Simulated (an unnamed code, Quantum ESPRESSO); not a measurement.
# AlN (Fm-3m): third-order response, part 2 of 3

Wanted: vibrational spectra of AlN (Fm-3m) from linear and non-linear response.

Quantum ESPRESSO 8.0 development, patched; DFT LDA, scalar-relativistic, plane waves, PseudoDojo norm-conserving pseudopotentials.

So far. Step 2 (A probe with smearing): A gap of 4.3 eV opens on this mesh, so the crystal is taken as an insulator; the start stands at -12 GPa. Step 4 (Self-consistent run for the response): The cell stands at 0.022 GPa, close enough for phonons. The relaxed cell has a = 4.003 Å (conventional setting).

## (5) Linear response at Γ

At q = 0 one unit cell holds all displacements; symmetry groups them into irreducible representations that are solved one by one. The response to a field gives ε∞ and the Born charges, which polar modes need. Third-order response adds the Raman tensors.

The input, ph.in:

```
phonons
&inputph
   prefix = 'x'
   outdir = './tmp'
   fildyn = 'g.dyn'
   tr2_ph = 1.0d-18
   epsil = .true.
   lraman = .true.
   elop = .true.
/
0.000000000000 0.000000000000 0.000000000000
```

The run is started by

```sh
OMP_NUM_THREADS=1 mpirun -n 2 ph.x -nk 2 -in ph.in > ph.out
```

Log:

```text
[banners, grids, parts of the stress and lines that vanish by symmetry left out]
[banner, memory and clock lines left out]
Program PHONON v.8.0dev

     Dynamical matrices for q-points given in input
     (   1q-points):
       N         xq(1)         xq(2)         xq(3)
       1   0.000000000   0.000000000   0.000000000

     ./tmp/x.save/

     IMPORTANT: XC functional enforced from input :
     Exchange-correlation= PW
                           (   1   4   0   0   0   0   0)
     Any further DFT definition will be discarded
     Please, verify this is what you really want

     G-vector sticks info

     Reading collected, re-writing distributed wavefunctions in ./tmp/

     Number and degeneracy of irreps per q-point
       N         xq(1)         xq(2)         xq(3)   N irreps
       1   0.000000000   0.000000000   0.000000000       2
        3   3

     Calculation of q =    0.0000000   0.0000000   0.0000000

     phonons

     bravais-lattice index     =            0
     lattice parameter (alat)  =       5.3495  a.u.
     unit-cell volume          =     108.2468 (a.u.)^3
     number of atoms/cell      =            2
     number of atomic types    =            2
     kinetic-energy cut-off    =      84.0000  Ry
     charge density cut-off    =     336.0000  Ry
     convergence threshold     =      1.0E-18
     beta                      =       0.7000
     number of iterations used =            4
     Exchange-correlation= PW
                           (   1   4   0   0   0   0   0)

     celldm(1)=    5.34946  celldm(2)=    0.00000  celldm(3)=    0.00000
     celldm(4)=    0.00000  celldm(5)=    0.00000  celldm(6)=    0.00000

     crystal axes: (cart. coord. in units of alat)
               a(1) = ( -0.7071  0.0000  0.7071 )
               a(2) = (  0.0000  0.7071  0.7071 )
               a(3) = ( -0.7071  0.7071  0.0000 )

     reciprocal axes: (cart. coord. in units 2 pi/alat)
               b(1) = ( -0.7071 -0.7071  0.7071 )
               b(2) = (  0.7071  0.7071  0.7071 )
               b(3) = ( -0.7071  0.7071 -0.7071 )

     Atoms inside the unit cell:

     Cartesian axes

     site n.  atom      mass           positions (alat units)
        1  Al     26.9815   tau(    1) = (   -0.70711    0.70711    0.70711  )
        2  N      14.0070   tau(    2) = (    0.00000    0.00000    0.00000  )

     Computing dynamical matrix for
                    q = (   0.0000000   0.0000000   0.0000000 )

     49 Sym.Ops. (with q -> -q+G )

     G cutoff =  243.5564  (  11191 G-vectors)     FFT grid: ( 32, 32, 32)
     number of k points=    29
                       cart. coord. in units 2pi/alat
        k(    1) = (   0.0000000   0.0000000   0.0000000), wk =   0.0039062
        k(    2) = (  -0.0883883   0.0883883  -0.0883883), wk =   0.0312500
        k(    3) = (  -0.1767767   0.1767767  -0.1767767), wk =   0.0312500
        [... further k-points left out ...]

     PseudoPot. # 1 for Al read from file:
     ./pseudo/Al.upf
     Pseudo is Norm-conserving + core correction, Zval =  3.0

     PseudoPot. # 2 for N  read from file:
     ./pseudo/N.upf
     Pseudo is Norm-conserving + core correction, Zval =  5.0

     Mode symmetry, O_h (m-3m)  point group:

     Electric field:
     Dielectric constant
     Born effective charges as d Force / d E
     Raman tensor
     Electro-optic tensor

     Atomic displacements:
     There are    2 irreducible representations

     Representation     1      3 modes -  To be done

     Representation     2      3 modes -  To be done

     Alpha used in Ewald sum =   2.8000

     Electric Fields Calculation

     The passes end when |ddv_scf|^2 is under  1.7E-19 (on this mesh; tr2_ph alone asks  1.0E-18)

      iter #   1   av.it.:   6.6
      thresh= 1.000E-02 alpha_mix =  0.700 |ddv_scf|^2 =  6.342E-08

      [... iterations left out ...]
      iter #   7   av.it.:  11.3
      thresh= 6.829E-11 alpha_mix =  0.700 |ddv_scf|^2 =  6.421E-21

     End of electric fields calculation

          Dielectric constant in cartesian axis

          (       4.987880724       0.000000000       0.000000000 )
          (       0.000000000       4.987880724      -0.000000000 )
          (       0.000000000      -0.000000000       4.987880724 )

          Effective charges (d Force / dE) in cartesian axis without acoustic sum rule applied (asr)

           atom    1  Al    Mean Z*:        2.92579
      Ex  (        2.92579       -0.00000        0.00000 )
      Ey  (       -0.00000        2.92579        0.00000 )
      Ez  (       -0.00000       -0.00000        2.92579 )
           atom    2  N     Mean Z*:       -2.93649
      Ex  (       -2.93649        0.00000        0.00000 )
      Ey  (        0.00000       -2.93649        0.00000 )
      Ez  (        0.00000        0.00000       -2.93649 )

          Effective charges Sum: Mean:       -0.01070
             -0.01070        0.00000        0.00000
              0.00000       -0.01070        0.00000
              0.00000        0.00000       -0.01070

          Effective charges (d Force / dE) in cartesian axis with asr applied:
           atom    1  Al    Mean Z*:        2.93114
      E*x (        2.93114       -0.00000        0.00000 )
      E*y (       -0.00000        2.93114       -0.00000 )
      E*z (       -0.00000       -0.00000        2.93114 )
           atom    2  N     Mean Z*:       -2.93114
      E*x (       -2.93114        0.00000       -0.00000 )
      E*y (        0.00000       -2.93114        0.00000 )
      E*z (        0.00000        0.00000       -2.93114 )

     Calling punch_plot_e
     Writing on file  drho

     Computing Pc [DH,Drho] |psi>

     Derivative coefficient:  0.001000    Threshold: 1.00E-12
     Message from routine dhdrhopsi:
     some bands at k + dk did not converge to eth_ns: the Raman tensors may be inaccurate, compare with a run at another eth_ns or dek
     Non-scf  u_k: avg # of iterations = 19.3
     Non-scf Du_k: avg # of iterations = 25.4

          Dielectric constant from finite-differences

          (       4.987792699      -0.000000000       0.000000000 )
          (      -0.000000000       4.987792699      -0.000000000 )
          (       0.000000000      -0.000000000       4.987792699 )

              Electro-optic tensor is defined as
            the derivative of the dielectric tensor
              with respect to one electric field
                 units are Rydberg a.u.

            to obtain the static chi^2 multiply by 1/2

            to convert to pm/Volt multiply per 2.7502

          Electro-optic tensor in cartesian axis:

          (      -0.000000000      -0.000000000       0.000000000 )
          (      -0.000000000      -0.000000000      -0.000000000 )
          (       0.000000000       0.000000000       0.000000000 )

          (       0.000000000      -0.000000000      -0.000000000 )
          (       0.000000000      -0.000000000       0.000000000 )
          (      -0.000000000      -0.000000000      -0.000000000 )

          (      -0.000000000       0.000000000       0.000000000 )
          (       0.000000000       0.000000000      -0.000000000 )
          (       0.000000000       0.000000000       0.000000000 )

          Electro-optic tensor: contribution #   1

          (      -0.000000000      -0.000000000       0.000000000 )
          (       0.000000000      -0.000000000       0.000000000 )
          (      -0.000000000      -0.000000000      -0.000000000 )

          (       0.000000000       0.000000000       0.000000000 )
          (      -0.000000000       0.000000000       0.000000000 )
          (      -0.000000000      -0.000000000       0.000000000 )

          (      -0.000000000       0.000000000       0.000000000 )
          (      -0.000000000      -0.000000000       0.000000000 )
          (      -0.000000000       0.000000000      -0.000000000 )

          Electro-optic tensor: contribution #   2

          (       0.000000000      -0.000000000       0.000000000 )
          (       0.000000000      -0.000000000       0.000000000 )
          (       0.000000000      -0.000000000       0.000000000 )

          (       0.000000000       0.000000000      -0.000000000 )
          (       0.000000000       0.000000000      -0.000000000 )
          (      -0.000000000      -0.000000000       0.000000000 )

          (      -0.000000000      -0.000000000       0.000000000 )
          (      -0.000000000      -0.000000000       0.000000000 )
          (      -0.000000000       0.000000000      -0.000000000 )

     Computing Second order response

      iter #   1   av.it.:   9.3
      thresh= 1.000E-02 alpha_mix =  0.700 |ddv_scf|^2 =  1.157E-07

      [... iterations left out ...]
      iter #   8   av.it.:  12.0
      thresh= 1.304E-10 alpha_mix =  0.700 |ddv_scf|^2 =  1.645E-20

          Raman tensor (au^-1) in cartesian axis

           atom      1
          (       0.000000000      -0.000000000       0.000000000 )
          (       0.000000000      -0.000000000       0.000000000 )
          (       0.000000000       0.000000000       0.000000000 )

          (       0.000000000       0.000000000      -0.000000000 )
          (       0.000000000       0.000000000      -0.000000000 )
          (      -0.000000000      -0.000000000       0.000000000 )

          (       0.000000000      -0.000000000       0.000000000 )
          (      -0.000000000      -0.000000000      -0.000000000 )
          (       0.000000000      -0.000000000       0.000000000 )

           atom      2
          (       0.000000000       0.000000000      -0.000000000 )
          (       0.000000000       0.000000000      -0.000000000 )
          (      -0.000000000       0.000000000      -0.000000000 )

          (       0.000000000       0.000000000       0.000000000 )
          (       0.000000000       0.000000000      -0.000000000 )
          (       0.000000000      -0.000000000       0.000000000 )

          (      -0.000000000      -0.000000000      -0.000000000 )
          (      -0.000000000      -0.000000000      -0.000000000 )
          (       0.000000000       0.000000000       0.000000000 )

     Raman tensor (A^2)

     atom #    1    pol.  1
      0.484992955996E-23     -0.214866576262E-22      0.180182231531E-22
      0.484992955996E-23     -0.101995488322E-22      0.296874476094E-23
      0.180182231531E-22      0.673111435897E-23      0.462359951383E-22
     atom #    1    pol.  2
      0.142558535550E-22      0.293053319471E-22     -0.139619184302E-22
      0.104934839570E-22      0.443548103392E-22     -0.101995488322E-22
[...]
atom #    1    pol.  3
[...]
atom #    2    pol.  1
[...]
atom #    2    pol.  2
[...]
atom #    2    pol.  3
[...]
0.208106068391E-22      0.584343028194E-22      0.960579987996E-22

     Representation #   1 modes #   1   2   3

     Self-consistent Calculation

     The passes end when |ddv_scf|^2 is under  1.7E-19 (on this mesh; tr2_ph alone asks  1.0E-18)

      iter #   1   av.it.:   7.7
      thresh= 1.000E-02 alpha_mix =  0.700 |ddv_scf|^2 =  8.176E-07

      [... iterations left out ...]
      iter #   7   av.it.:  11.5
      thresh= 2.934E-10 alpha_mix =  0.700 |ddv_scf|^2 =  1.398E-19

     End of self-consistent calculation

     Convergence has been achieved

     Representation #   2 modes #   4   5   6

     Self-consistent Calculation

     The passes end when |ddv_scf|^2 is under  1.7E-19 (on this mesh; tr2_ph alone asks  1.0E-18)

      iter #   1   av.it.:   5.3
      thresh= 1.000E-02 alpha_mix =  0.700 |ddv_scf|^2 =  7.292E-09

      [... iterations left out ...]
      iter #   7   av.it.:  11.9
      thresh= 1.738E-10 alpha_mix =  0.700 |ddv_scf|^2 =  1.930E-20

     End of self-consistent calculation

     Convergence has been achieved

     Number of q in the star =    1
     List of q in the star:
          1   0.000000000   0.000000000   0.000000000

          Dielectric constant in cartesian axis

          (       4.987880724       0.000000000       0.000000000 )
          (       0.000000000       4.987880724      -0.000000000 )
          (       0.000000000      -0.000000000       4.987880724 )

          Effective charges (d Force / dE) in cartesian axis without acoustic sum rule applied (asr)

           atom    1  Al    Mean Z*:        2.92579
      Ex  (        2.92579       -0.00000        0.00000 )
      Ey  (       -0.00000        2.92579        0.00000 )
      Ez  (       -0.00000       -0.00000        2.92579 )
           atom    2  N     Mean Z*:       -2.93649
      Ex  (       -2.93649        0.00000        0.00000 )
      Ey  (        0.00000       -2.93649        0.00000 )
      Ez  (        0.00000        0.00000       -2.93649 )

          Effective charges Sum: Mean:       -0.01070
             -0.01070        0.00000        0.00000
              0.00000       -0.01070        0.00000
              0.00000        0.00000       -0.01070

          Effective charges (d Force / dE) in cartesian axis with asr applied:
           atom    1  Al    Mean Z*:        2.93114
      E*x (        2.93114       -0.00000        0.00000 )
      E*y (       -0.00000        2.93114       -0.00000 )
      E*z (       -0.00000       -0.00000        2.93114 )
           atom    2  N     Mean Z*:       -2.93114
      E*x (       -2.93114        0.00000       -0.00000 )
      E*y (        0.00000       -2.93114        0.00000 )
      E*z (        0.00000        0.00000       -2.93114 )

     Diagonalizing the dynamical matrix

     q = (    0.000000000   0.000000000   0.000000000 )

 **************************************************************************
     freq (    1) =      -0.041094 [THz] =      -1.370752 [cm-1]
     freq (    2) =      -0.041094 [THz] =      -1.370752 [cm-1]
     freq (    3) =      -0.041094 [THz] =      -1.370752 [cm-1]
     freq (    4) =      14.501751 [THz] =     483.726355 [cm-1]
     freq (    5) =      14.501751 [THz] =     483.726355 [cm-1]
     freq (    6) =      14.501751 [THz] =     483.726355 [cm-1]
 **************************************************************************

     Mode symmetry, O_h (m-3m)  point group:

     freq (   1-   3) =         -1.4  [cm-1]   --> T_1u G_15  G_4- I
     freq (   4-   6) =        483.7  [cm-1]   --> T_1u G_15  G_4- I
```

Read from the output:

```yaml
miss_of_the_charge_sum_rule: 0.01070 e
largest_acoustic_frequency_at_the_zone_centre_before_the_sum_rule: -1.37 cm⁻¹
highest_optical_zone_centre_mode_no_lo_to_term: 483.7 cm⁻¹
lowest_optical_zone_centre_mode: 483.7 cm⁻¹
mean_high_frequency_dielectric_constant: 4.988
largest_born_charge_in_size_third_of_the_trace: 2.937 e
```

Born charge (rows field, columns displacement), before the sum rule (e), principal values of the symmetric part by kind of site:

```csv
atom,atoms with these values,low,middle,high,mean
Al1,1,2.93,2.93,2.93,2.93
N2,1,-2.94,-2.94,-2.94,-2.94
```

In full for Al1:

```
2.93 0.00 0.00
0.00 2.93 0.00
0.00 0.00 2.93
```

High-frequency dielectric tensor:

```
4.99 0.00 0.00
0.00 4.99 0.00
0.00 0.00 4.99
```

The acoustic modes at Γ come out as far as 1.4 cm⁻¹ from zero, where they should vanish, a small numerical error; the Born charges miss their sum rule by 0.011 e, which is good.

## (6) Modes with the sum rule

A rigid shift of the crystal must cost nothing, but grids and finite bases break this; the acoustic sum rule is imposed before the matrix is diagonalised again. With Born charges the intensities follow, and the static dielectric tensor.

The input, dynmat.in:

```
&input
   fildyn = 'g.dyn'
   asr = 'simple'
   fileig = 'dynmat.eig'
   lperm = .true.
/
```

The run is started by

```sh
dynmat.x -in dynmat.in > dynmat.out
```

Log:

```text
[banner, memory and clock lines left out]
Program DYNMAT v.8.0dev

     Reading Dynamical Matrix from file g.dyn
     ...Force constants read
     ...epsilon and Z* read
     ...Raman cross sections read
     A direction for q was not specified:TO-LO splitting will be absent

     Polarizability (A^3 units)
     multiply by 0.429315 for Clausius-Mossotti correction (not under assume_isolated = 'mt')
         5.090386    0.000000    0.000000
         0.000000    5.090386   -0.000000
         0.000000   -0.000000    5.090386

     IR activities are in (D/A)^2/amu units

# mode   [cm-1]    [THz]      IR
    1     -0.00   -0.0000    0.0000
    2      0.00    0.0000    0.0000
    3      0.00    0.0000    0.0000
    4    483.73   14.5019   21.4977
    5    483.73   14.5019   21.4977
    6    483.73   14.5019   21.4977

Electronic dielectric permittivity tensor (relative, adimensional)
         4.987881    0.000000    0.000000
         0.000000    4.987881   -0.000000
         0.000000   -0.000000    4.987881

 ... with zone-center polar mode contributions
        17.203648   -0.000000    0.000000
        -0.000000   17.203648    0.000000
         0.000000    0.000000   17.203648
```

This step gave:

```yaml
mean_static_dielectric_constant: 17.20
```

Unit eigenvectors of the mass-weighted matrix after the sum rule; no LO-TO term. The modes at Γ (shares of kinetic energy by element, %):

| mode | frequency (cm⁻¹) | symmetry | Al % | N % |
| --- | --- | --- | --- | --- |
| 1 | 0.0 | acoustic | 66 | 34 |
| 2 | 0.0 | acoustic | 66 | 34 |
| 3 | 0.0 | acoustic | 66 | 34 |
| 4 | 483.7 | T1u | 34 | 66 |
| 5 | 483.7 | T1u | 34 | 66 |
| 6 | 483.7 | T1u | 34 | 66 |

Displacements in mode 6 (483.7 cm⁻¹), the largest set to 1:
```
Al1  0.00  0.00 -0.52
N2   0.00  0.00  1.00
```

Degenerate modes summed, no LO-TO term. Infrared lines, with heights relative to the strongest:

```csv
position (cm⁻¹),lines merged,label,"IR intensity, relative"
484,3,T1u,100
```

Static dielectric tensor (ions relaxed, fixed cell):

```
17.20  0.00  0.00
 0.00 17.20  0.00
 0.00  0.00 17.20
```

The rule moves no optical mode by more than 0.1 cm⁻¹.

## (7) Sum rules set otherwise: a sum rule for molecules or wires on a crystal

This rule also removes rotations, which suits wires and not a crystal; it is tried to see the harm.

The input, dynmat.in:

```
&input
   fildyn = 'g.dyn'
   asr = 'one-dim'
   fileig = 'dynmat.eig'
   lperm = .true.
/
```

The run is started by

```sh
dynmat.x -in dynmat.in > dynmat.out
```

Log:

```text
[banner, memory and clock lines left out]
Program DYNMAT v.8.0dev

     Reading Dynamical Matrix from file g.dyn
     ...Force constants read
     ...epsilon and Z* read
     ...Raman cross sections read
asr rotation axis in 1D system=    3
     For the rotational sum rules    1 atoms are taken in another cell, next to their neighbours
     Acoustic Sum Rule: || Z*(ASR) - Z*(orig)|| =    1.310462E-02
     Acoustic Sum Rule: ||dyn(ASR) - dyn(orig)||=    3.265904E-01
     Message from routine dynmat:
     WARNING: the charges keep any dipole. Ignore the strengths of the modes set to zero; with q typed a rigid rotation may get a frequency
     A direction for q was not specified:TO-LO splitting will be absent

     Polarizability (A^3 units)
     multiply by 0.429315 for Clausius-Mossotti correction (not under assume_isolated = 'mt')
         5.090386    0.000000    0.000000
         0.000000    5.090386   -0.000000
         0.000000   -0.000000    5.090386

     IR activities are in (D/A)^2/amu units

# mode   [cm-1]    [THz]      IR
    1     -0.00   -0.0000    7.3615
    2     -0.00   -0.0000    1.2342
    3      0.00    0.0000    0.0000
    4      0.00    0.0000   12.9021
    5    483.73   14.5018   21.4977
    6    483.73   14.5018   21.4977

Electronic dielectric permittivity tensor (relative, adimensional)
         4.987881    0.000000    0.000000
         0.000000    4.987881   -0.000000
         0.000000   -0.000000    4.987881

 ... with zone-center polar mode contributions
        17.203757    0.000000    0.000000
         0.000000    4.987881    0.000000
         0.000000    0.000000   17.203757
```

The program raised no error, yet the settings are not those of a careful run.

The fault: a sum rule for molecules or wires on a crystal; 1 optical mode is projected out to zero frequency, as if it were a rotation, and the static dielectric tensor is spoilt.

For a crystal the rule has to be 'simple' or 'crystal'.

Zone-centre frequencies as printed; negative means imaginary. Modes:

```csv
mode,frequency (cm⁻¹)
1,0
2,0
3,0
4,0
5,483.7
6,483.7
```

[end of part 2 of 3]

[Host names and launcher messages were left out of these logs when they were recorded.]

[Logs are printed without paths, hosts, clocks, repeated set-up lines and the standing remarks that a program may print on its own settings, such as how far it seeks lower states.]

[Hosts, paths, dates, database ids (printed as entryN), source tags and the programs' standing remarks are cut or masked in the printed files.]
